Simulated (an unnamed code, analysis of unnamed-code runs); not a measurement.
# A hop of Li in Li2O (Fm-3m), charge 0

How high is the barrier when Li changes place in Li2O (Fm-3m)? The case: V_Li hop (2.3 Å), charge 0, in a cell of 81 host atoms with 1 Li taken out.

Method: plane-wave PAW DFT, PBEsol; nudged elastic band between two relaxed defect structures; PAW set soft_1, in the unnamed code.

This is a report of a sequence of runs, with most program output left out.

### 1. Starting point

The cell holds 80 atoms: 53 Li and 27 O. Cell: a = 9.712 Å, b = 9.712 Å, c = 9.712 Å, α = 60.0°, β = 60.0°, γ = 60.0°. It derives from Li2O (space group Fm-3m). Nearest the centre at fractional (0.167, 0.667, 0.667): Li25 at 1.14 Å, O26 at 1.62 Å, O53 at 1.62 Å, Li16 at 2.56 Å, Li22 at 2.56 Å, Li43 at 2.56 Å, Li69 at 2.56 Å, Li49 at 2.56 Å.

The cell's shortest repeat is 9.7 Å.

### 2. Relaxation of the start point, charge 0

The ends come first: from an unrelaxed start the top is counted from too high an energy, and the barrier comes out too low. Small random displacements break the symmetry of the ideal sites, so that the defect can distort if it gains by it. The cell holds an odd number of electrons, so the run is spin-polarised with the moment held at 1 μB.

q0_M1.start/input.yaml

```yaml
crystal:
  lattice:
    - [0.0, 6.86718926, 6.86718926]
    - [6.86718926, 0.0, 6.86718926]
    - [6.86718926, 6.86718926, 0.0]
  atoms:
    - { symbol: Li, position: [0.25, 0.25, 0.25] }
    - { symbol: Li, position: [0.08333333, 0.08333333, 0.08333333] }
    - { symbol: O, position: [0.0, 0.0, 0.0] }
    - { symbol: Li, position: [0.25, 0.25, 0.58333333] }
    - { symbol: Li, position: [0.08333333, 0.08333333, 0.41666667] }
    - { symbol: O, position: [0.0, 0.0, 0.33333333] }
    - { symbol: Li, position: [0.25, 0.25, 0.91666667] }
    - { symbol: Li, position: [0.08333333, 0.08333333, 0.75] }
[... 68 atom lines left out ...]
    - { symbol: O, position: [0.66666667, 0.66666667, 0.33333333] }
    - { symbol: Li, position: [0.91666667, 0.91666667, 0.91666667] }
    - { symbol: Li, position: [0.75, 0.75, 0.75] }
    - { symbol: O, position: [0.66666667, 0.66666667, 0.66666667] }
basis:
  ecutwfc: 420
  xc_grid: 2
hamiltonian:
  xc: pbesol
  pseudopotentials: { kind: paw, paw: { folder: soft_1 }, xc_functional: pbe }
kpoints:
  mp_grid: { grid: [1, 1, 1], shift: [0.25, 0.25, 0.25] }
magnetization:
  spin_polarized: true
  initial_magnetization: 1
  spin_locking: { lock_magnetization: hard }
scf:
  occupations: { method: fixed }
  max_iter: 120
output:
  forces: true
relax:
  f_tol: 0.02
  max_steps: 70
  random_displacement: { amplitude: 0.03, seed: 2232 }
```

Command:

```
> dft run input.yaml --threads 4 --pin off --max-ram 8478MiB --backend cpu --events-out ev --progress --plain --runs-dir out
```

The job ended after 4.7 min (4 threads of Arm Neoverse V1, shared host; peak memory 1.9 GiB; 18 min of CPU time).

The steps of the relaxation:

```
step  energy less that of the first step (eV)  largest force component (eV/Å)
   1                                   0.0000                          0.8938
   2                                  -0.6002                          0.6160
   3                                  -0.9869                          0.1476
   4                                  -1.0173                          0.0401
   5                                  -1.0185                          0.0225
   6                                  -1.0197                          0.0035
   7                                  -1.0197                          0.0025
```

The atoms that moved most (Å, from the sites as typed, ahead of the random displacement, the mean shift of all atoms taken out):

```
atom      dx      dy      dz  length
Li22  -0.004   0.245  -0.004   0.245
Li49  -0.004   0.004  -0.233   0.233
Li25  -0.233   0.004  -0.004   0.233
Li43   0.000  -0.219   0.000   0.219
Li16  -0.001   0.001   0.204   0.204
Li40   0.204   0.001  -0.001   0.204
 O53   0.071   0.070   0.071   0.122
 O26   0.070  -0.070  -0.071   0.122
```

Neighbours of Li25 at the end:

```
atom  distance (Å)
 O53         1.913
 O26         1.914
 O20         2.121
  O9         2.130
Li15         2.301
Li69         2.303
Li21         2.315
Li75         2.316
```

Read from the output:

| Quantity | Value |
| --- | --- |
| free energy | -25979.9870 eV |
| total moment | 1 μB |
| integral of the absolute spin density | 1.156 μB |
| spin contamination | 6.65e-4 |
| r.m.s. move of the farther half of the atoms | 0.02952 Å |
| largest move from the ideal geometry of this structure, a common shift of the far atoms taken out | 0.2455 Å |

The relaxation gained 1.020 eV and ended with a largest force component of 0.0025 eV/Å.

### 3. Relaxation of the end point, charge 0

The end point is relaxed in the same cell and settings, so that the two energies compare. Atoms more than 3.2 Å from the middle of the hop start where the first relaxation left them, the nearer ones on or close to their ideal places, with small random displacements.

q0_M1.end/input.yaml

```yaml
crystal:
  lattice:
    - [0.0, 6.86718926, 6.86718926]
    - [6.86718926, 0.0, 6.86718926]
    - [6.86718926, 6.86718926, 0.0]
  atoms:
    - { symbol: Li, position: [0.24730837, 0.2515956, 0.25030472] }
    - { symbol: Li, position: [0.08253674, 0.08339559, 0.0839785] }
[... 12 atom lines left out ...]
    - { symbol: Li, position: [0.25, 0.58333333, 0.91666667] }
    - { symbol: Li, position: [0.08333333, 0.41666667, 0.75] }
[... 4 atom lines left out ...]
    - { symbol: Li, position: [0.25, 0.91666667, 0.58333333] }
    - { symbol: Li, position: [0.08333333, 0.75, 0.41666667] }
[... 2 atom lines left out ...]
    - { symbol: Li, position: [0.25, 0.583333, 0.583333] }
    - { symbol: O, position: [0.0, 0.66666667, 0.66666667] }
[... 16 atom lines left out ...]
    - { symbol: Li, position: [0.41666667, 0.41666667, 0.75] }
    - { symbol: O, position: [0.33333333, 0.33333333, 0.66666667] }
[... 4 atom lines left out ...]
    - { symbol: Li, position: [0.41666667, 0.75, 0.41666667] }
[... 3 atom lines left out ...]
    - { symbol: O, position: [0.33333333, 0.66666667, 0.66666667] }
[... 15 atom lines left out ...]
    - { symbol: Li, position: [0.91666667, 0.58333333, 0.91666667] }
[... 5 atom lines left out ...]
    - { symbol: Li, position: [0.91666667, 0.91666667, 0.58333333] }
[... 4 atom lines left out ...]
    - { symbol: O, position: [0.66642059, 0.6670999, 0.66684872] }
basis:
  ecutwfc: 420
  xc_grid: 2
hamiltonian:
  xc: pbesol
  pseudopotentials: { kind: paw, paw: { folder: soft_1 }, xc_functional: pbe }
kpoints:
  mp_grid: { grid: [1, 1, 1], shift: [0.25, 0.25, 0.25] }
magnetization:
  spin_polarized: true
  initial_magnetization: 1
  spin_locking: { lock_magnetization: hard }
scf:
  occupations: { method: fixed }
  max_iter: 120
output:
  forces: true
relax:
  f_tol: 0.02
  max_steps: 70
  random_displacement: { amplitude: 0.01, seed: 2232 }
```

The job ended after 3 min (4 threads; peak memory 1.9 GiB).

Step by step:

```
step  energy less that of the first step (eV)  largest force component (eV/Å)
   1                                   0.0000                          1.2379
   2                                  -0.5689                          0.8127
   3                                  -0.9677                          0.0952
   4                                  -0.9595                          0.0976
   5                                  -0.9785                          0.0120
   6                                  -0.9788                          0.0067
```

Relaxation step 4 was tried and not accepted.

The atoms that moved most (Å, from the sites as typed, ahead of the random displacement):

```
atom      dx      dy      dz  length
Li69   0.000   0.001   0.238   0.238
Li75  -0.003   0.225   0.005   0.225
Li15   0.002  -0.224   0.003   0.224
Li25   0.222  -0.002   0.003   0.222
Li21   0.000  -0.001  -0.191   0.191
Li78  -0.164   0.003   0.003   0.164
Li40  -0.128  -0.002  -0.001   0.128
 O20   0.072   0.071  -0.071   0.124
```

Neighbours of Li25 at the end:

```
atom  distance (Å)
 O53         1.918
 O26         1.919
 O50         2.114
 O44         2.120
Li49         2.300
Li22         2.306
Li43         2.309
Li16         2.317
```

This step gave:

```yaml
free_energy: -25979.9869 eV
total_moment: 1 μB
integral_of_the_absolute_spin_density: 1.159 μB
spin_contamination: 6.66e-4
r_m_s_move_of_the_farther_half_of_the_atoms: 0.02952 Å
largest_move_from_the_ideal_geometry_of_this_structure_a_common_shift_of_the_far_atoms_taken_out: 0.2384 Å
```

The relaxation gained 0.979 eV and ended with a largest force component of 0.0067 eV/Å. The end lies within 1 meV of the start.

### 4. Nudged elastic band, charge 0

5 movable images are laid between the ends on a pair-potential path, which keeps atoms from colliding in the first guess. Each image feels the true force across the path and a spring force along it. The highest image is set to climb to the top of the path.

This step: plane-wave PAW DFT, PBEsol; nudged elastic band between two relaxed defect structures; PAW set soft_1.

q0_M1.neb/input.yaml

```yaml
crystal:
  lattice:
    - [0.0, 6.86718926, 6.86718926]
    - [6.86718926, 0.0, 6.86718926]
    - [6.86718926, 6.86718926, 0.0]
  atoms:
    - { symbol: Li, position: [0.24741835, 0.25151451, 0.25057914] }
    - { symbol: Li, position: [0.08264673, 0.08331451, 0.08425292] }
    - { symbol: O, position: [0.00125985, -0.00058252, -0.00015754] }
    - { symbol: Li, position: [0.25174527, 0.24748113, 0.58500523] }
    - { symbol: Li, position: [0.08466386, 0.08029445, 0.41791661] }
    - { symbol: O, position: [0.00108123, 0.00016954, 0.33433621] }
    - { symbol: Li, position: [0.25165816, 0.24771475, 0.91597859] }
    - { symbol: Li, position: [0.0826128, 0.08345334, 0.75025281] }
    - { symbol: O, position: [0.00112731, 3.778e-05, 0.66494748] }
    - { symbol: Li, position: [0.25153654, 0.58589985, 0.24688501] }
    - { symbol: Li, position: [0.08460046, 0.41730941, 0.08083971] }
    - { symbol: O, position: [0.00105236, 0.33411498, 3.648e-05] }
    - { symbol: Li, position: [0.08460632, 0.41725933, 0.41786538] }
    - { symbol: O, position: [0.00022282, 0.33305586, 0.33348123] }
    - { symbol: Li, position: [0.25169584, 0.58593175, 0.9157824] }
    - { symbol: Li, position: [0.09859197, 0.43118563, 0.73527037] }
    - { symbol: O, position: [0.00110221, 0.33403917, 0.66509409] }
    - { symbol: Li, position: [0.25166689, 0.91631756, 0.24725104] }
    - { symbol: Li, position: [0.08260419, 0.74918575, 0.08447581] }
    - { symbol: O, position: [0.001134, 0.66453036, 0.00029993] }
    - { symbol: Li, position: [0.25199197, 0.91613623, 0.58524806] }
    - { symbol: Li, position: [0.10140192, 0.73143742, 0.43465686] }
    - { symbol: O, position: [0.00113187, 0.66441831, 0.33439105] }
    - { symbol: Li, position: [0.24808368, 0.91706912, 0.91747306] }
    - { symbol: Li, position: [0.10055234, 0.73227286, 0.73380526] }
    - { symbol: O, position: [-0.01517874, 0.67146677, 0.67203103] }
    - { symbol: Li, position: [0.57862915, 0.25497347, 0.25459255] }
    - { symbol: Li, position: [0.4171322, 0.08342872, 0.08428701] }
    - { symbol: O, position: [0.33386801, -0.00034905, -0.0002763] }
    - { symbol: Li, position: [0.58272584, 0.24770868, 0.58491463] }
    - { symbol: Li, position: [0.41699776, 0.08345813, 0.41586378] }
    - { symbol: O, position: [0.33168597, 4.14e-05, 0.3343831] }
    - { symbol: Li, position: [0.57811213, 0.2555866, 0.91136683] }
    - { symbol: Li, position: [0.41863319, 0.07773373, 0.75188536] }
    - { symbol: O, position: [0.33392934, -0.00031645, 0.66719009] }
    - { symbol: Li, position: [0.58271271, 0.58587476, 0.24671665] }
    - { symbol: Li, position: [0.41678308, 0.41535743, 0.08421356] }
    - { symbol: O, position: [0.3317041, 0.33405902, 0.00026748] }
    - { symbol: Li, position: [0.58252629, 0.58593301, 0.58495786] }
    - { symbol: Li, position: [0.40201715, 0.43118361, 0.4318439] }
    - { symbol: O, position: [0.33183272, 0.33404412, 0.33435932] }
    - { symbol: Li, position: [0.58390603, 0.58153853, 0.91715859] }
    - { symbol: Li, position: [0.400998, 0.4323035, 0.73424491] }
    - { symbol: O, position: [0.33854004, 0.31790176, 0.67180193] }
    - { symbol: Li, position: [0.57823651, 0.91140843, 0.25534262] }
    - { symbol: Li, position: [0.41890189, 0.75017337, 0.07942387] }
    - { symbol: O, position: [0.3338649, 0.66702074, -0.00021981] }
    - { symbol: Li, position: [0.58421345, 0.9170647, 0.58134373] }
    - { symbol: Li, position: [0.40055592, 0.73225998, 0.43380883] }
    - { symbol: O, position: [0.33877195, 0.6714678, 0.31807721] }
    - { symbol: Li, position: [0.58415376, 0.917237, 0.91741056] }
    - { symbol: Li, position: [0.41863604, 0.75046188, 0.75189799] }
    - { symbol: O, position: [0.33869446, 0.67163881, 0.67196027] }
    - { symbol: Li, position: [0.91733422, 0.25147395, 0.25059566] }
    - { symbol: Li, position: [0.75050731, 0.08241242, 0.0837648] }
    - { symbol: O, position: [0.66658759, -0.00063119, -0.00016479] }
    - { symbol: Li, position: [0.91732319, 0.2515094, 0.58067833] }
    - { symbol: Li, position: [0.7510001, 0.08330767, 0.41590088] }
    - { symbol: O, position: [0.66659151, -0.00058794, 0.33451721] }
    - { symbol: Li, position: [0.92133769, 0.25497159, 0.91188437] }
    - { symbol: Li, position: [0.75103553, 0.08342265, 0.75038802] }
    - { symbol: O, position: [0.66647256, -0.00035551, 0.66712658] }
    - { symbol: Li, position: [0.9175207, 0.58111693, 0.2507798] }
    - { symbol: Li, position: [0.75083525, 0.4153975, 0.08408311] }
    - { symbol: O, position: [0.66653283, 0.33420911, -0.00021852] }
    - { symbol: Li, position: [0.91362687, 0.58589852, 0.58479893] }
    - { symbol: Li, position: [0.74758358, 0.41731044, 0.41785796] }
    - { symbol: O, position: [0.6667848, 0.3341145, 0.33430418] }
    - { symbol: Li, position: [0.91346469, 0.58587752, 0.91596562] }
    - { symbol: Li, position: [0.75096364, 0.41535414, 0.75003831] }
    - { symbol: O, position: [0.66701615, 0.33405239, 0.66496527] }
    - { symbol: Li, position: [0.92228162, 0.91111929, 0.25553094] }
    - { symbol: Li, position: [0.75112862, 0.74935063, 0.0843776] }
    - { symbol: O, position: [0.66646536, 0.66702453, -0.00028647] }
    - { symbol: Li, position: [0.91399343, 0.91631892, 0.58492355] }
    - { symbol: Li, position: [0.75122698, 0.74918734, 0.41585653] }
    - { symbol: O, position: [0.66704714, 0.66453007, 0.33438741] }
    - { symbol: Li, position: [0.92208296, 0.91141426, 0.91149589] }
    - { symbol: Li, position: [0.74617585, 0.75017413, 0.75215407] }
    - { symbol: O, position: [0.66653058, 0.66701882, 0.66712314] }
basis:
  ecutwfc: 420
  xc_grid: 2
hamiltonian:
  xc: pbesol
  pseudopotentials: { kind: paw, paw: { folder: soft_1 }, xc_functional: pbe }
kpoints:
  mp_grid: { grid: [1, 1, 1], shift: [0.25, 0.25, 0.25] }
magnetization:
  spin_polarized: true
  initial_magnetization: 1
  spin_locking: { lock_magnetization: hard }
scf:
  occupations: { method: fixed }
  max_iter: 120
output:
  forces: true
neb:
  images: 5
  f_tol: 0.04
  climbing: true
  initial_path: idpp
  max_iterations: 45
  order_check: false
  final_atoms:
    - { symbol: Li, position: [0.25100025, 0.24968467, 0.24946846] }
    - { symbol: Li, position: [0.08556587, 0.08214251, 0.08342261] }
[... 6 atom lines left out ...]
    - { symbol: O, position: [-0.00491252, 0.01534804, 0.66179905] }
[... 5 atom lines left out ...]
    - { symbol: Li, position: [0.2338525, 0.59991499, 0.90050844] }
    - { symbol: Li, position: [0.08061098, 0.41739274, 0.74910229] }
[... 4 atom lines left out ...]
    - { symbol: Li, position: [0.2361193, 0.90270372, 0.59741995] }
    - { symbol: Li, position: [0.08085004, 0.74795896, 0.41828189] }
[... 2 atom lines left out ...]
    - { symbol: Li, position: [0.23396545, 0.59982976, 0.59934398] }
    - { symbol: O, position: [-0.00514577, 0.66147347, 0.66186194] }
[... 16 atom lines left out ...]
    - { symbol: Li, position: [0.41873321, 0.4172004, 0.74927488] }
[... 5 atom lines left out ...]
    - { symbol: Li, position: [0.41909372, 0.74791539, 0.41808809] }
[... 3 atom lines left out ...]
    - { symbol: O, position: [0.34857839, 0.66175079, 0.66189073] }
[... 15 atom lines left out ...]
    - { symbol: Li, position: [0.93418892, 0.60052915, 0.89955553] }
[... 5 atom lines left out ...]
    - { symbol: Li, position: [0.93368519, 0.90029658, 0.59943195] }
[... 4 atom lines left out ...]
    - { symbol: O, position: [0.66678322, 0.6662027, 0.66675414] }
```

Wall time 16 min (4 threads); peak memory 4.8 GiB; 47 min of CPU time.

Images along the path:

```
image  path (Å)  energy (eV)     Li25: x, y, z (Å)
    0     0.000       0.0000  10.068, 5.730, 5.719
    1     0.342       0.0661   9.785, 5.748, 5.702
    2     0.684       0.1896   9.475, 5.753, 5.696
    3     1.029       0.2470   9.158, 5.738, 5.713
    4     1.380       0.1879   8.834, 5.753, 5.696
    5     1.726       0.0635   8.521, 5.743, 5.705
    6     2.071       0.0001   8.235, 5.722, 5.726
```

Numbers from this step:

```
free energy                           : -25979.7400 eV
total moment                          : 1 μB
integral of the absolute spin density : 1.160 μB
spin contamination                    : 6.75e-4
barrier forward                       : 0.2470 eV
barrier backward                      : 0.2469 eV
end less start                        : 1.33e-4 eV
hop length                            : 1.833 Å
```

Track of the atom that was set to move:

```
image  x (Å)  y (Å)  z (Å)  nearest neighbour  distance (Å)
    0  10.07   5.73  5.719                  O         1.913
    1  9.785  5.748  5.702                  O         1.841
    2  9.475  5.753  5.696                  O         1.791
    3  9.158  5.738  5.713                  O         1.772
    4  8.834  5.753  5.696                  O         1.792
    5  8.521  5.743  5.705                  O         1.843
    6  8.235  5.722  5.726                  O         1.918
```

The band met its tolerance of 0.04 eV/Å after 5 iterations, with image 3 on top (the start counts as 0). Li25, which moves farthest between the ends, has 4 O at 1.91 to 2.13 Å nearest at the start and 2 O at 1.77 Å at the top.

[end of part 1 of 2]

[Logs are printed without paths, hosts, clocks, repeated set-up lines and the standing remarks that a program may print on its own settings, such as how far it seeks lower states.]

[Hosts, paths, dates, database ids (printed as entryN), source tags and the programs' standing remarks are cut or masked in the printed files.]
